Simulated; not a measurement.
# Sensitivity of the G0W0 gap of SnS2 (P6_3mc)

Aim: change settings of a G0W0 run on SnS2 (P6_3mc) and see what moves.

Program: an electronic-structure code. Level of theory: G0W0 on LDA, plane waves, PAW. Results are calculated unless marked as measured.

## 1. The starting structure

Symmetry: P6_3mc, No. 186, hexagonal system. The conventional cell has a = 3.633 Å, b = 3.633 Å, c = 11.430 Å, α = 90.00°, β = 90.00°, γ = 120.00°. Nearest to Sn lie 6 S at 2.56 Å. Nearest to S lie 3 Sn at 2.56 Å. S has 3 Sn at 2.56 Å nearest. Farther neighbours and most contacts between anions are not listed.

The structure was relaxed with LDA. This is not the form that SnS2 usually takes at ambient conditions. The runs that relaxed it are not among those shown. The default PAW set here is soft_2. Its files were made with PBE.

## 2. The base run: 6×6×2 mesh, 137 empty bands, screening to 60 eV

G0W0 replaces the xc potential by the self-energy, built once from these orbitals. Only a window of levels is corrected, while the sums run over the empty bands that the input names.

File input.yaml:

```yaml
crystal:
  lattice:
    - [3.6329521129, 0.0, 0.0]
    - [-1.8164760564, 3.1462288205, 0.0]
    - [0.0, 0.0, 11.4301507373]
  atoms:
    - { symbol: Sn, position: [0.3333333333, 0.6666666667, 0.6251043855] }
    - { symbol: Sn, position: [0.6666666667, 0.3333333333, 0.1251043855] }
    - { symbol: S, position: [0.6666666667, 0.3333333333, 0.7532371345] }
    - { symbol: S, position: [0.3333333333, 0.6666666667, 0.2532371345] }
    - { symbol: S, position: [0.0, 0.0, -0.00333952] }
    - { symbol: S, position: [0.0, 0.0, 0.49666048] }
kpoints:
  mp_grid: { grid: [6, 6, 2] }
hamiltonian:
  xc: lda
scf:
  occupations: { method: fixed }
gw:
  n_empty_bands: 137
  ecut_chi: 60
  qp_bands: [v2, c2]
  qp_kpoints: band_edges
  screening: { model: contour_deformation }
```

Run with:

```
dft run input.yaml --threads 3 --pin off --max-ram 92160MiB --backend cuda --events-out ev --progress --plain --runs-dir out --devices 1 --max-vram 13GiB
```

Numbers of over 12 decimals in the logs are rounded to 6 here.

The program printed:

```text
GPUs: using 1 of 1 available (devices: 1).
Engine: dft, x86_64-unknown-linux-gnu
Pseudopotentials: kind: paw
Pseudopotential: Sn, paw, valence charge 14, recommended cutoff 420 eV (normal), Sn.paw
Pseudopotential: S, paw, valence charge 6, recommended cutoff 420 eV (normal), S.paw
Functional definition: SPW92
  exchange = slater_x
  correlation = pw_c
device memory: the entry about to start is reckoned to put 1.1 GiB on a device that reports 56.6 GiB free (of which the cap on the GPU budget leaves the run 13.0 GiB)
GPU FFT provider: cuFFT
GPU libraries: cuBLAS 13.8.2, cuFFT 12.4.0, cuSOLVER 12.3.4
Crystal: 6 atoms, lattice volume = 130.648 Å³
Basis set: ecut = 420 eV, 2499 PW (Γ)
Bands: 32, of which v1, the nominal top of the filled ones, is band 26 counted from 1 (25 counted from 0)
Symmetry: 12 space group operations
Space group: P63mc (ITA 186), of the structure as read, at distance tolerance 5.1e-5 Å
k-points: 14 of 72
Non-local potential: Sn, projectors of the file, l = 0: 2, l = 1: 2, l = 2: 2, l = 3: 2
Non-local potential: S, projectors of the file, l = 0: 2, l = 1: 2, l = 2: 2
PAW form: soft (Blöchl's): semilocal exchange-correlation on the pseudo side does not see the compensation charge
PAW frozen core: Sn, regenerated for the run's functional, and the local potential with it (the file was generated under x = pbe(κ = 0.804, μ = 0.219515), c = pbe(β = 0.066725))
PAW frozen core: S, regenerated for the run's functional, and the local potential with it (the file was generated under x = pbe(κ = 0.804, μ = 0.219515), c = pbe(β = 0.066725))
PAW one-centre angular grid: Sn, 590 points (default); XC on 64 Gauss nodes
PAW one-centre angular grid: S, 110 points (default); XC on 64 Gauss nodes
Initial density: superposition of atomic densities (neutral atoms: chi_scale 0, normalization atom), corrected by the library's trained network
Initial wavefunctions: pseudopotential atomic-orbital guess
GPU buffer pool allocated for 50000 grid points (all kernels)
GPU transforms: local potential and band sums: pruned to the plane-wave sphere, on 25×25×80
Functional: x = slater, c = lda
SCF iter   1: F=—  HF=-15239.608935 eV  |F-HF|=—  |Δ(HF+E_count)|=         —  Δρ=7.91e-3  dr2=8.35e-2  ethr=1.77e-3  ⟨swp⟩=4.1  Hψ=1650  notcnv=0  defer=56
preconditioner: auto → Resta (q_TF=auto, 2.340 Å⁻¹)  ε∞=3.3  [insulator: Δε(μ)=0.792 eV  Ē_g=15.468 eV  n_scr=38 (ndim 8)  ℏωp=23.4 eV  f_vac=0.017  ε∞_Penn≈3.3]
SCF iter   2: F=—  HF=-15239.586872 eV  |F-HF|=—  |Δ(HF+E_count)|=   2.21e-2  Δρ=3.50e-3  dr2=1.08e-2  ethr=1.61e-4  ⟨swp⟩=2.4  Hψ=678  notcnv=0  defer=56
SCF iter   3: F=—  HF=-15239.583695 eV  |F-HF|=—  |Δ(HF+E_count)|=   3.18e-3  Δρ=7.28e-4  dr2=5.38e-4  ethr=2.08e-5  ⟨swp⟩=2.0  Hψ=812  notcnv=0  defer=56
[...]
E_vxc        = -545.405343  (∫ρ·V_xc dr)
  E_paw        = -10276.770709  (= ΣΔE_a)
  E_vpaw       = -750.616114  (= ΣTr[D̂ρ^β])
  E_aug_tail   = 0.000005  (compensation charges beyond the density's cutoff)
  E_ewald      = -3288.572664
  E_core_change = 1.462587  (= ΣΔE_core)
  E_smearing   = -0.000000  (= −TS)
  E_closure    = 0.000000  (closes the sum)
  Σ components = -15239.583580   (vs F -15239.583580, Δ=0.00e0)
--- Band table (eV; the first three rows and the last of 14) ---
  k-point 0: bands = [... 22 lower, 6.4243, 6.6213, 6.6213, 6.9785, 8.5697, 9.9365, 10.2209, 10.4249, ... 2 higher]
  k-point 1: bands = [... 22 lower, 6.5408, 6.5408, 6.5408, 6.5408, 9.4229, 9.4229, 10.3139, 10.3139, ... 2 higher]
  k-point 2: bands = [... 22 lower, 5.6658, 6.4506, 6.7610, 6.9382, 9.4693, 9.6820, 11.1318, 11.4145, ... 2 higher]
  k-point 13: bands = [... 22 lower, 5.9191, 5.9191, 5.9245, 5.9245, 9.1825, 9.1825, 12.7071, 12.7071, ... 2 higher]
--- G₀W₀: contour deformation, 7 samples at zero and on the imaginary axis and 1 off it, 72 q-points, 137 empty bands' worth ---
  eigenvalues of the whole cell's RPA ε∞ on this k-mesh (on a slab, of 1 + 4πα/V) = 7.8971, 9.7005, 9.7005; static W/v taken at q = 0 is 0.109044
  bands read: the sum over 163 bands ends inside a degenerate multiplet in 9 slots, whose members it reads at an even weight; the widest, k=1: bands 163 to 166 (counted from 1) at 1/4 each
  gw.qp_kpoints: band_edges: 11 of 14 stored k-points solved, in 1 pass; an edge of the gap read off the rows below is read off those points alone
    valence top: of the k-points left out ik 11 came nearest to being solved in a further pass, in band 25 (counted from 1, as in the quasiparticle table): it holds the edge there only if its correction is more favourable than any solved in that band by at least 0.537 eV; those differ by 0.113 eV
    conduction bottom: of the k-points left out ik 10 came nearest to being solved in a further pass, in band 27 (counted from 1, as in the quasiparticle table): it holds the edge there only if its correction is more favourable than any solved in that band by at least 1.034 eV; those differ by 0.153 eV
    ik  band        ε_KS         Σx   Σc(E_QP)       V_xc       Z   E_QP_lin       E_QP  E_QP is
     0    25      6.6213   -18.3970     2.1661   -16.2759  0.7422     6.6663     6.6663  root
     0    26      6.9785   -18.5136     2.4188   -16.1024  0.7419     6.9860     6.9860  root
     0    27      8.5697   -12.0572    -3.2207   -16.2544  0.7837     9.5602     9.5460  root
     0    28      9.9365   -12.1754    -3.6038   -16.7802  0.7623    10.9631    10.9375  root
     1    25      6.5408   -18.3576     2.2009   -16.1973  0.7410     6.5814     6.5814  root
     1    26      6.5408   -18.3576     2.2009   -16.1973  0.7410     6.5814     6.5814  root
     1    27      9.4229   -12.5015    -3.2572   -16.7211  0.7707    10.4048    10.3853  root
     1    28      9.4229   -12.5015    -3.2572   -16.7211  0.7707    10.4048    10.3853  root
[...]
12    25      5.7740   -17.4591     2.5844   -14.8118  0.7214     5.7110     5.7111  root
    12    26      6.5831   -18.2943     2.3898   -15.8838  0.7380     6.5624     6.5625  root
    12    27      9.3950   -11.6289    -3.4559   -16.0236  0.7546    10.3568    10.3337  root
    12    28      9.3950   -11.6289    -3.4559   -16.0236  0.7546    10.3568    10.3337  root
[key lines of the parts left out:]
SCF converged after 7 iterations
Free energy (F): -15239.583580 eV
Fermi energy:    6.978454 eV
```

The job ended after 16 s (1 × NVIDIA H100 80GB HBM3 (shared by 6 runs) with 3 threads of AMD EPYC 7R13 (Zen 3), shared host; peak memory 1.2 GiB).

Reading the cycles: dr2 is the Hartree energy of the density residual (eV), the measure of convergence; HF is the Harris–Foulkes estimate of the energy, which meets the free energy F at convergence.

This step gave:

```yaml
bands_summed: 163
rpa_eps_infinity_on_this_mesh_eigenvalues: 7.897, 9.701, 9.701
plane_waves_in_the_screening_matrix: 135
q_points_in_the_mesh: 72
g0w0_gap_on_the_mesh: 1.662 eV
k_of_the_valence_top: 0, 0, 0
k_of_the_conduction_bottom: 0, -0.5, 0
starting_gap_on_the_mesh: 0.8468 eV
z_at_the_valence_top: 0.7419
z_at_the_conduction_bottom: 0.7779
least_direct_g0w0_gap_on_the_computed_points: 2.054 eV
```

The gap on the mesh goes from 0.85 eV to 1.66 eV, a correction of +0.82 eV. Between the two edge states, bare exchange in place of the xc potential would open the gap by 6.24 eV, and correlation takes back 5.43 eV.

## 3. Variant: norm-conserving files, smooth pair densities

This step: G0W0 on LDA, plane waves, norm-conserving pseudopotentials.

input.yaml, as its differences from that of step 2:

```diff
@@ -16,2 +16,3 @@
   xc: lda
+  pseudopotentials: { kind: nc }
 scf:
@@ -19,4 +20,4 @@
 gw:
-  n_empty_bands: 137
-  ecut_chi: 60
+  n_empty_bands: 212
+  ecut_chi: 80
   qp_bands: [v2, c2]
@@ -24 +25,2 @@
   screening: { model: contour_deformation }
+  pair_densities: pseudo
```

The program printed:

```text
GPUs: using 1 of 1 available (devices: 1).
[...]
GPU FFT provider: cuFFT
GPU libraries: cuBLAS 13.8.2, cuFFT 12.4.0, cuSOLVER 12.3.4
Crystal: 6 atoms, lattice volume = 130.648 Å³
Basis set: ecut = 979.609905 eV, 9119 PW (Γ)
Bands: 32, of which v1, the nominal top of the filled ones, is band 26 counted from 1 (25 counted from 0)
[... 1 set-up line as in the run before ...]
[...]
k-points: 14 of 72
[...]
GPU buffer pool allocated for 192000 grid points (all kernels)
[...]
SCF iter   1: F=—  HF=-5482.973112 eV  |F-HF|=—  |Δ(HF+E_count)|=         —  Δρ=3.23e-2  dr2=1.66e0  ethr=3.10e-3  ⟨swp⟩=4.6  Hψ=1715  notcnv=0  defer=56
[...]
SCF iter   8: F=-5482.475167 eV  HF=-5482.475167 eV  |F-HF|=3.13e-8  |Δ(HF+E_count)|=   3.70e-7  Δρ=4.15e-6  dr2=4.92e-8  ethr=1.92e-10  ⟨swp⟩=10.6  Hψ=2401  notcnv=0
SCF 1 converged in 8 iterations: F = -5482.475167 eV  dr2 = 4.92e-8
[...]
NSCF: frozen V_eff on 14 k-points, pencils in batches of 32, up to order 128
[...]
NSCF: frozen V_eff on 14 k-points
G₀W₀ screening: q 1/14
[... further progress lines ...]
SCF converged after 8 iterations
Free energy (F): -5482.475167 eV
[...]
Internal energy: -5482.475167 eV  (E = F + TS)
E sigma→0 (E₀):  -5482.475167 eV
Fermi energy:    7.135516 eV
[...]
--- Band table (eV; the first three rows and the last of 14) ---
  k-point 0: bands = [... 22 lower, 6.5711, 6.7678, 6.7678, 7.1355, 8.7140, 10.0806, 10.3933, 10.5895, ... 2 higher]
  k-point 1: bands = [... 22 lower, 6.6880, 6.6880, 6.6880, 6.6880, 9.5669, 9.5669, 10.4829, 10.4829, ... 2 higher]
  k-point 2: bands = [... 22 lower, 5.8165, 6.6026, 6.9131, 7.0946, 9.6141, 9.8288, 11.2863, 11.5802, ... 2 higher]
  k-point 13: bands = [... 22 lower, 6.0698, 6.0698, 6.0754, 6.0754, 9.3256, 9.3256, 12.8658, 12.8658, ... 2 higher]
[...]
0    25      6.7678   -15.8650     2.0144   -13.5064  0.7371     6.4211     6.4236  root
     0    26      7.1355   -16.3222     2.3543   -13.4129  0.7368     6.5741     6.5805  root
     0    27      8.7140    -9.4064    -3.3116   -13.0429  0.7787     9.0400     9.0388  root
     0    28     10.0806    -9.5306    -3.6931   -13.5789  0.7573    10.4385    10.4358  root
     1    25      6.6880   -15.8758     2.0595   -13.4610  0.7360     6.3300     6.3327  root
     1    26      6.6880   -15.8758     2.0595   -13.4610  0.7360     6.3300     6.3327  root
     1    27      9.5669    -9.8264    -3.3398   -13.4615  0.7656     9.8636     9.8622  root
     1    28      9.5669    -9.8264    -3.3398   -13.4615  0.7656     9.8636     9.8622  root
[...]
12    25      5.9249   -15.4675     2.4926   -12.5460  0.7169     5.4895     5.4960  root
    12    26      6.7337   -15.9594     2.2608   -13.2561  0.7331     6.2867     6.2912  root
    12    27      9.5376    -9.3931    -3.5074   -13.1767  0.7497     9.8154     9.8138  root
    12    28      9.5376    -9.3931    -3.5074   -13.1767  0.7497     9.8154     9.8138  root
```

It took 37 s on 1 × NVIDIA H100 80GB HBM3 (shared by 6 runs) with 3 threads; peak memory 1.7 GiB.

The G0W0 gap on the mesh is 1.655 eV.

Against the base:

```csv
setting,base,variant
files,default PAW,norm-conserving
empty bands,137,212
screening cutoff (eV),60,80
pair densities,-,pseudo
```

```csv
quantity,variant,base
starting gap on the mesh,0.834,0.847
G0W0 gap on the mesh,1.655,1.662
least direct G0W0 gap on the computed points,1.906,2.054
Z at the valence top,0.737,0.742
Z at the conduction bottom,0.774,0.778
```

## 4. What came out

```yaml
base: 1.66 eV, 16 s
norm_conserving_files_smooth_pair_densities: 1.65 eV, 37 s
```

What this shows: Norm-conserving files, smooth pair densities: the gap moves by −0.01 eV and the time by a factor of 2.4 (the plane-wave cutoff goes from 420 to 979.61 eV). The variant differs from the base in files, empty bands, screening cutoff and pair densities together, so the change can't be laid to one of them. All runs here use a coarse mesh and modest cutoffs; they test settings and are not final values. The 6×6×2 mesh is coarse for this cell (its supercell is 22 Å along the shortest edge). The RPA ε∞ on it, from the LDA start, is 7.90 and 9.70; such meshes misread the long-range screening, most where the gap is narrow. The many-body steps are scalar-relativistic: spin-orbit coupling is not in them.

[Paths, hosts, dates, memory and timing lines, banners, echoed tables and standing remarks are left out of the program output.]

[Logs are printed without paths, hosts, clocks, repeated set-up lines and the standing remarks that a program may print on its own settings, such as how far it seeks lower states.]

[Runs of the session that timed out or met a known fault of the program may be left out.]

[Cells called generated may have been cut or substituted from an entry of the Crystallography Open Database or the Materials Project.]

[Hosts, paths, dates, database ids (printed as entryN), source tags and the programs' standing remarks are cut or masked in the printed files.]
